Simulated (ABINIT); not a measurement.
## Te2W (P6_3/mmc): G0W0 in ABINIT against the bands in the self-energy

How does the gap of Te2W (P6_3/mmc) converge in the bands in the self-energy?

Program: ABINIT 10.8.3. Level of theory: PBEsol and many-body steps on it, plane waves. Results are calculated unless marked as measured.

**1. The starting structure**

It takes space group P6_3/mmc (No. 194, hexagonal). Conventional cell: a = 3.562 Å, b = 3.562 Å, c = 14.847 Å, α = 90.00°, β = 90.00°, γ = 120.00°. Te has 3 W at 2.73 Å nearest. Nearest to W lie 6 Te at 2.73 Å. Farther neighbours and most contacts between anions are not listed.

The cell and positions are those that the Materials Project relaxed with its own functionals (PBE, PBE+U or r2SCAN), kept fixed. Spin-orbit coupling is left out unless a step names it.

**2. Screening, 3×3×1 mesh, 416 bands, screening to 176.9 eV**

This step: ABINIT 10.8.3; RPA screening on PBEsol, plane waves, norm-conserving pseudopotentials.

The RPA dielectric matrix is built and inverted for each q.

File run.abi:

```
acell 3*1.0 Angstrom
rprim 
  3.561546647824 -0.000000000006 0.000000000000
  -1.780773323907 3.084389873782 0.000000000000
  0.000000000000 0.000000000000 14.847225700000
ntypat 2
znucl 52 74
natom 6
typat 1 1 1 1 2 2
xred 
  0.333333333333 0.666666666667 0.870815100000
  0.666666666667 0.333333333333 0.129184900000
  0.666666666667 0.333333333333 0.370815100000
  0.333333333333 0.666666666667 0.629184900000
  0.333333333333 0.666666666667 0.250000000000
  0.666666666667 0.333333333333 0.750000000000
pp_dirpath "pseudos"
pseudos "Te.upf, W.upf"
ecut 34
ngkpt 3 3 1
nshiftk 1
shiftk 0 0 0
kptopt 1
chksymbreak 0
istwfk *1
occopt 1
irdwfk 1
optdriver 3
nband 416
ecuteps 6.5
inclvkb 2
awtr 1
symchi 1
indata_prefix "in"
outdata_prefix "out"
tmpdata_prefix "tmp"
```

The run is started by

```
$ OMP_NUM_THREADS=1 mpirun -n 4 abinit run.abi > log
```

The program printed:

```text
.Version 10.8.3 of ABINIT. v10.8.2 released Aug 2026.

 Symmetries : space group P6_3/m m c (#194); Bravais hP (primitive hexag.)
[... echo of the input left out ...]
== DATASET  1 ==================================================================
-   mpi_nproc: 4, omp_nthreads: 1 (-1 if OMP is not activated)

--- !DatasetInfo
iteration_state: {dtset: 1, }
dimensions: {natom: 6, nkpt: 3, mband: 416, nsppol: 1, nspinor: 1, nspden: 1, mpw: 10443, }
cutoff_energies: {ecut:  34.0, pawecutdg:  -1.0, }
electrons: {nelect:   9.20000000E+01, charge:   0.00000000E+00, occopt:   1.00000000E+00, tsmear:   1.00000000E-02, }

 SCREENING: Calculation of the susceptibility and dielectric matrices

 Based on a program developped by R.W. Godby, V. Olevano, G. Onida, and L. Reining.
 Incorporated in ABINIT by V. Olevano, G.-M. Rignanese, and M. Torrent.
.Using double precision arithmetic ; gwpc =  8

[... cell and pseudopotentials left out ...]
--------------------------------------------------------------------------------

 ==== K-mesh for the wavefunctions ====
 Number of points in the irreducible wedge :     3
[... list of points left out ...]
 Together with 24 symmetry operations and time-reversal symmetry
 yields     9 points in the full Brillouin Zone.

 ==== Q-mesh for the screening function ====
 Number of points in the irreducible wedge :     3
[... list of points left out ...]
 Together with 24 symmetry operations and time-reversal symmetry
 yields     9 points in the full Brillouin Zone.

 setmesh: FFT mesh size selected  =    24x   24x  108
          total number of points  =        62208

 vcoul_init : cutoff-mode = AUXILIARY_FUNCTION
 q-points for optical limit:   1
     1)      0.000010    0.000020    0.000030

- screening: taking advantage of time-reversal symmetry
- Maximum band index for partially occupied states nbvw = 46
- Remaining bands to be divided among processors   nbcw = 370
- Number of bands treated by each node ~92

 Number of electrons calculated from density =   92.0000; Expected =   92.0000
 average of density, n =  0.083587
 r_s =    1.4188
 omega_plasma =   27.8885 [eV]

 calculating chi0 at frequencies [eV] :
  1    0.000000E+00    0.000000E+00
  2    0.000000E+00    2.788846E+01

--------------------------------------------------------------------------------
  q-point number  1        q = ( 0.000000, 0.000000, 0.000000) [r.l.u.]
--------------------------------------------------------------------------------
[... chi0 elements left out ...]
 For q-point:  0.000010 0.000020 0.000030
  dielectric constant =  27.5155
  dielectric constant without local fields =  32.0601

  Average fulfillment of the sum rule on Im[epsilon] for q-point    1 :    104.51  [%]
[... wings left out ...]
  q-point number  2        q = ( 0.333333, 0.000000, 0.000000) [r.l.u.]
--------------------------------------------------------------------------------
[... chi0 elements left out ...]
  Average fulfillment of the sum rule on Im[epsilon] for q-point    2 :     98.80  [%]

 [... 1 further q-points ...]
```

Elapsed: 2.4 min, on 4 MPI ranks of AMD EPYC 9R45, shared host; peak memory 2.8 GiB.

This step gave:

```yaml
eps_infinity_with_local_fields_on_this_mesh_along_the_program_s_q_direction: 27.52
the_same_without_local_fields: 32.06
plasma_frequency: 27.89 eV
plane_waves_in_the_screening_matrix: 849
```

Local fields lower ε∞ by 14 %. On a Γ-centred mesh this coarse the value itself is usually too large, while a short band sum pulls it down.

**3. 54 bands**

This step: G0W0 on PBEsol, plane waves, norm-conserving pseudopotentials.

Edit run.abi of step 2 so:

```diff
@@ -27,8 +27,17 @@
 irdwfk 1
-optdriver 3
-nband 416
+optdriver 4
+nband 54
+gwcalctyp 0
+ecutsigx 34
+symsigma 1
+nkptgw 2
+kptgw 
+  0.3333333333 0.3333333333 0.0000000000
+  0.0000000000 0.0000000000 0.0000000000
+bdgw 
+  45 48
+  45 48
 ecuteps 6.5
-inclvkb 2
-awtr 1
-symchi 1
+irdscr 1
+ppmodel 1
 indata_prefix "in"
```

The program printed:

```text
.Version 10.8.3 of ABINIT. v10.8.2 released Aug 2026.

 Symmetries : space group P6_3/m m c (#194); Bravais hP (primitive hexag.)
[... echo of the input left out ...]
== DATASET  1 ==================================================================
-   mpi_nproc: 4, omp_nthreads: 1 (-1 if OMP is not activated)

--- !DatasetInfo
iteration_state: {dtset: 1, }
dimensions: {natom: 6, nkpt: 3, mband: 54, nsppol: 1, nspinor: 1, nspden: 1, mpw: 10443, }
cutoff_energies: {ecut:  34.0, pawecutdg:  -1.0, }
electrons: {nelect:   9.20000000E+01, charge:   0.00000000E+00, occopt:   1.00000000E+00, tsmear:   1.00000000E-02, }

 SIGMA: Calculation of the GW corrections

 Based on a program developped by R.W. Godby, V. Olevano, G. Onida, and L. Reining.
 Incorporated in ABINIT by V. Olevano, G.-M. Rignanese, and M. Torrent.
.Using double precision arithmetic ; gwpc =  8

[... cell and pseudopotentials left out ...]
--------------------------------------------------------------------------------

 ==== K-mesh for the wavefunctions ====
 Number of points in the irreducible wedge :     3
[... list of points left out ...]
 Together with 24 symmetry operations and time-reversal symmetry
 yields     9 points in the full Brillouin Zone.

 ==== Q-mesh for screening function ====
 Number of points in the irreducible wedge :     3
[... list of points left out ...]
 Together with 24 symmetry operations and time-reversal symmetry
 yields     9 points in the full Brillouin Zone.

 vcoul_init : cutoff-mode = AUXILIARY_FUNCTION
 q-points for optical limit:   1
     1)      0.000010    0.000020    0.000030
 setmesh: FFT mesh size selected  =    32x   32x  150
          total number of points  =       153600

 Number of electrons calculated from density =   92.0000; Expected =   92.0000
 average of density, n =  0.083587
 r_s =    1.4188
 omega_plasma =   27.8885 [eV]

 === KS Band Gaps ===
  >>>> For spin  1
   Minimum direct gap =   0.9399 [eV], located at k-point      :   0.3333  0.3333  0.0000
   Fundamental gap    =   0.9399 [eV], Top of valence bands at :   0.3333  0.3333  0.0000
                                       Bottom of conduction at :   0.3333  0.3333  0.0000
 SIGMA fundamental parameters:
 PLASMON POLE MODEL  1
 number of plane-waves for SigmaX                10399
 number of plane-waves for SigmaC and W            849
 number of plane-waves for wavefunctions         10399
 number of bands                                    54
 number of independent spin polarizations            1
 number of spinorial components                      1
 number of k-points in IBZ                           3
 number of q-points in IBZ                           3
 number of symmetry operations                      24
 number of k-points in BZ                            9
 number of q-points in BZ                            9
 number of frequencies for dSigma/dE                 9
 frequency step for dSigma/dE [eV]                0.25
 number of omega for Sigma on real axis              0
 max omega for Sigma on real axis  [eV]           0.00
 zcut for avoiding poles [eV]                     0.10

 EPSILON^-1 parameters (SCR file):
 dimension of the eps^-1 matrix on file            849
 dimension of the eps^-1 matrix used               849
 number of plane-waves for wavefunctions         10399
 number of bands                                   416
 number of q-points in IBZ                           3
 number of frequencies                               2
 number of real frequencies                          1
 number of imag frequencies                          1

 matrix elements of self-energy operator (all in [eV])

 Perturbative Calculation

--- !SelfEnergy_ee
iteration_state: {dtset: 1, }
kpoint     : [   0.333,    0.333,    0.000, ]
spin       : 1
KS_gap     :    0.940
QP_gap     :    1.804
Delta_QP_KS:    0.864
data: !SigmaeeData |
     Band     E0 <VxcDFT>   SigX SigC(E0)      Z dSigC/dE  Sig(E)    E-E0       E
       45   7.170 -14.377 -15.387   3.074   0.805  -0.243 -12.717   1.661   8.831
       46   7.325 -14.879 -15.850   3.098   0.803  -0.245 -13.171   1.708   9.033
       47   8.264 -15.555 -10.612  -1.744   0.804  -0.243 -12.983   2.572  10.837
       48   8.264 -15.555 -10.612  -1.744   0.804  -0.243 -12.983   2.572  10.837

--- !SelfEnergy_ee
iteration_state: {dtset: 1, }
kpoint     : [   0.000,    0.000,    0.000, ]
spin       : 1
KS_gap     :    3.025
QP_gap     :    3.041
Delta_QP_KS:    0.016
data: !SigmaeeData |
     Band     E0 <VxcDFT>   SigX SigC(E0)      Z dSigC/dE  Sig(E)    E-E0       E
       45   6.480 -13.801 -14.633   2.889   0.807  -0.239 -12.141   1.660   8.139
       46   7.256 -15.013 -15.555   2.856   0.808  -0.237 -13.142   1.870   9.126
       47  10.281 -13.981 -10.385  -1.309   0.825  -0.212 -12.094   1.887  12.168
       48  10.281 -13.981 -10.385  -1.309   0.825  -0.212 -12.094   1.887  12.168

== END DATASET(S) ==============================================================
================================================================================

 -outvars: echo values of variables after computation  --------
           etotal      0.0000000000E+00
            nband          54
             nkpt           3
          spgroup         194
 [... the other variables as echoed above ...]

 Calculation completed.
```

Run time: 14 s. Hardware: 4 MPI ranks; peak memory 1.4 GiB.

This step gave:

```
G0W0 gap on the points computed              : 1.711 eV
starting gap on the mesh                     : 0.9399 eV
k of the valence top                         : 0, 0, 0
k of the conduction bottom                   : 0.3333, 0.3333, 0
Z at the valence top                         : 0.808
Z at the conduction bottom                   : 0.804
least direct G0W0 gap on the computed points : 1.804 eV
```

**4. 57 bands**

Edit run.abi of step 3 so:

```diff
@@ -28,3 +28,3 @@
 optdriver 4
-nband 54
+nband 57
 gwcalctyp 0
```

The program printed:

```text
.Version 10.8.3 of ABINIT. v10.8.2 released Aug 2026.

 Symmetries : space group P6_3/m m c (#194); Bravais hP (primitive hexag.)
[... echo of the input left out ...]
== DATASET  1 ==================================================================
-   mpi_nproc: 4, omp_nthreads: 1 (-1 if OMP is not activated)

--- !DatasetInfo
iteration_state: {dtset: 1, }
dimensions: {natom: 6, nkpt: 3, mband: 57, nsppol: 1, nspinor: 1, nspden: 1, mpw: 10443, }
cutoff_energies: {ecut:  34.0, pawecutdg:  -1.0, }
electrons: {nelect:   9.20000000E+01, charge:   0.00000000E+00, occopt:   1.00000000E+00, tsmear:   1.00000000E-02, }

 SIGMA: Calculation of the GW corrections

 Based on a program developped by R.W. Godby, V. Olevano, G. Onida, and L. Reining.
 Incorporated in ABINIT by V. Olevano, G.-M. Rignanese, and M. Torrent.
.Using double precision arithmetic ; gwpc =  8

[... cell and pseudopotentials left out ...]
--------------------------------------------------------------------------------

 ==== K-mesh for the wavefunctions ====
 Number of points in the irreducible wedge :     3
[... list of points left out ...]
 Together with 24 symmetry operations and time-reversal symmetry
 yields     9 points in the full Brillouin Zone.

 ==== Q-mesh for screening function ====
 Number of points in the irreducible wedge :     3
[... list of points left out ...]
 Together with 24 symmetry operations and time-reversal symmetry
 yields     9 points in the full Brillouin Zone.

 vcoul_init : cutoff-mode = AUXILIARY_FUNCTION
 q-points for optical limit:   1
     1)      0.000010    0.000020    0.000030
 setmesh: FFT mesh size selected  =    32x   32x  150
          total number of points  =       153600

 Number of electrons calculated from density =   92.0000; Expected =   92.0000
[...]
number of omega for Sigma on real axis              0
 max omega for Sigma on real axis  [eV]           0.00
 zcut for avoiding poles [eV]                     0.10

 EPSILON^-1 parameters (SCR file):
 dimension of the eps^-1 matrix on file            849
 dimension of the eps^-1 matrix used               849
 number of plane-waves for wavefunctions         10399
 number of bands                                   416
 number of q-points in IBZ                           3
 number of frequencies                               2
 number of real frequencies                          1
 number of imag frequencies                          1

 matrix elements of self-energy operator (all in [eV])

 Perturbative Calculation

--- !SelfEnergy_ee
iteration_state: {dtset: 1, }
kpoint     : [   0.333,    0.333,    0.000, ]
spin       : 1
KS_gap     :    0.940
QP_gap     :    1.668
Delta_QP_KS:    0.728
data: !SigmaeeData |
     Band     E0 <VxcDFT>   SigX SigC(E0)      Z dSigC/dE  Sig(E)    E-E0       E
       45   7.170 -14.377 -15.387   2.847   0.800  -0.251 -12.909   1.468   8.638
       46   7.325 -14.879 -15.850   2.875   0.798  -0.252 -13.359   1.521   8.845
       47   8.264 -15.555 -10.612  -2.117   0.796  -0.257 -13.306   2.249  10.514
[...]
--- !SelfEnergy_ee
iteration_state: {dtset: 1, }
kpoint     : [   0.000,    0.000,    0.000, ]
spin       : 1
KS_gap     :    3.025
QP_gap     :    3.157
Delta_QP_KS:    0.132
data: !SigmaeeData |
     Band     E0 <VxcDFT>   SigX SigC(E0)      Z dSigC/dE  Sig(E)    E-E0       E
[...]
47  10.281 -13.981 -10.385  -1.438   0.822  -0.217 -12.208   1.773  12.054
       48  10.281 -13.981 -10.385  -1.438   0.822  -0.217 -12.208   1.773  12.054

== END DATASET(S) ==============================================================
================================================================================

 -outvars: echo values of variables after computation  --------
           etotal      0.0000000000E+00
            nband          57
             nkpt           3
          spgroup         194
 [... the other variables as echoed above ...]

 Calculation completed.
```

The job ended after 14 s (4 MPI ranks; peak memory 1.4 GiB).

Numbers from this step:

```yaml
g0w0_gap_on_the_points_computed: 1.617 eV
starting_gap_on_the_mesh: 0.9399 eV
k_of_the_valence_top: 0, 0, 0
k_of_the_conduction_bottom: 0.3333, 0.3333, 0
z_at_the_valence_top: 0.803
z_at_the_conduction_bottom: 0.796
least_direct_g0w0_gap_on_the_computed_points: 1.669 eV
```

**5. 79 bands**

Edit run.abi of step 4 so:

```diff
@@ -28,3 +28,3 @@
 optdriver 4
-nband 57
+nband 79
 gwcalctyp 0
```

The program printed:

```text
.Version 10.8.3 of ABINIT. v10.8.2 released Aug 2026.

 Symmetries : space group P6_3/m m c (#194); Bravais hP (primitive hexag.)
[... echo of the input left out ...]
== DATASET  1 ==================================================================
-   mpi_nproc: 4, omp_nthreads: 1 (-1 if OMP is not activated)

--- !DatasetInfo
iteration_state: {dtset: 1, }
dimensions: {natom: 6, nkpt: 3, mband: 79, nsppol: 1, nspinor: 1, nspden: 1, mpw: 10443, }
cutoff_energies: {ecut:  34.0, pawecutdg:  -1.0, }
electrons: {nelect:   9.20000000E+01, charge:   0.00000000E+00, occopt:   1.00000000E+00, tsmear:   1.00000000E-02, }

 SIGMA: Calculation of the GW corrections

 Based on a program developped by R.W. Godby, V. Olevano, G. Onida, and L. Reining.
 Incorporated in ABINIT by V. Olevano, G.-M. Rignanese, and M. Torrent.
.Using double precision arithmetic ; gwpc =  8

[... cell and pseudopotentials left out ...]
--------------------------------------------------------------------------------

 ==== K-mesh for the wavefunctions ====
 Number of points in the irreducible wedge :     3
[... list of points left out ...]
 Together with 24 symmetry operations and time-reversal symmetry
 yields     9 points in the full Brillouin Zone.

 ==== Q-mesh for screening function ====
 Number of points in the irreducible wedge :     3
[... list of points left out ...]
 Together with 24 symmetry operations and time-reversal symmetry
 yields     9 points in the full Brillouin Zone.

 vcoul_init : cutoff-mode = AUXILIARY_FUNCTION
 q-points for optical limit:   1
     1)      0.000010    0.000020    0.000030
 setmesh: FFT mesh size selected  =    32x   32x  150
          total number of points  =       153600

 Number of electrons calculated from density =   92.0000; Expected =   92.0000
[...]
number of omega for Sigma on real axis              0
 max omega for Sigma on real axis  [eV]           0.00
 zcut for avoiding poles [eV]                     0.10

 EPSILON^-1 parameters (SCR file):
 dimension of the eps^-1 matrix on file            849
 dimension of the eps^-1 matrix used               849
 number of plane-waves for wavefunctions         10399
 number of bands                                   416
 number of q-points in IBZ                           3
 number of frequencies                               2
 number of real frequencies                          1
 number of imag frequencies                          1

 matrix elements of self-energy operator (all in [eV])

 Perturbative Calculation

--- !SelfEnergy_ee
iteration_state: {dtset: 1, }
kpoint     : [   0.333,    0.333,    0.000, ]
spin       : 1
KS_gap     :    0.940
QP_gap     :    1.616
Delta_QP_KS:    0.676
data: !SigmaeeData |
     Band     E0 <VxcDFT>   SigX SigC(E0)      Z dSigC/dE  Sig(E)    E-E0       E
       45   7.170 -14.377 -15.387   2.188   0.788  -0.269 -13.449   0.928   8.098
       46   7.325 -14.879 -15.850   2.225   0.787  -0.271 -13.892   0.987   8.312
       47   8.264 -15.555 -10.612  -2.820   0.783  -0.276 -13.891   1.664   9.928
[...]
--- !SelfEnergy_ee
iteration_state: {dtset: 1, }
kpoint     : [   0.000,    0.000,    0.000, ]
spin       : 1
KS_gap     :    3.025
QP_gap     :    3.115
Delta_QP_KS:    0.090
data: !SigmaeeData |
     Band     E0 <VxcDFT>   SigX SigC(E0)      Z dSigC/dE  Sig(E)    E-E0       E
[...]
47  10.281 -13.981 -10.385  -2.208   0.807  -0.240 -12.862   1.119  11.400
       48  10.281 -13.981 -10.385  -2.208   0.807  -0.240 -12.862   1.119  11.400

== END DATASET(S) ==============================================================
================================================================================

 -outvars: echo values of variables after computation  --------
           etotal      0.0000000000E+00
            nband          79
             nkpt           3
          spgroup         194
 [... the other variables as echoed above ...]

 Calculation completed.
```

Wall time 17 s (4 MPI ranks); peak memory 1.5 GiB.

This step gave:

| Property | Result |
| --- | --- |
| G0W0 gap on the points computed | 1.616 eV |
| starting gap on the mesh | 0.9399 eV |
| k of the valence top | 0.3333, 0.3333, 0 |
| k of the conduction bottom | 0.3333, 0.3333, 0 |
| Z at the valence top | 0.787 |
| Z at the conduction bottom | 0.783 |
| least direct G0W0 gap on the computed points | 1.616 eV |

(Part 1 of 2 ends here.)

[Paths, hosts, dates, memory and timing lines, banners, echoed tables and standing remarks are left out of the program output.]

[Logs are printed without paths, hosts, clocks, repeated set-up lines and the standing remarks that a program may print on its own settings, such as how far it seeks lower states.]

[Runs of the session that timed out or met a known fault of the program may be left out.]

[Hosts, paths, dates, database ids (printed as entryN), source tags and the programs' standing remarks are cut or masked in the printed files.]

[G0W0 gaps are taken among the corrected bands and points alone; a level outside them can change the order at an edge.]

[Where the unnamed code stands beside ABINIT at settings called matched, ABINIT's density can come from a denser mesh and the files from another edition; pairs whose starting gaps differed by over 0.03 eV were left out, so agreement reads better than it is.]
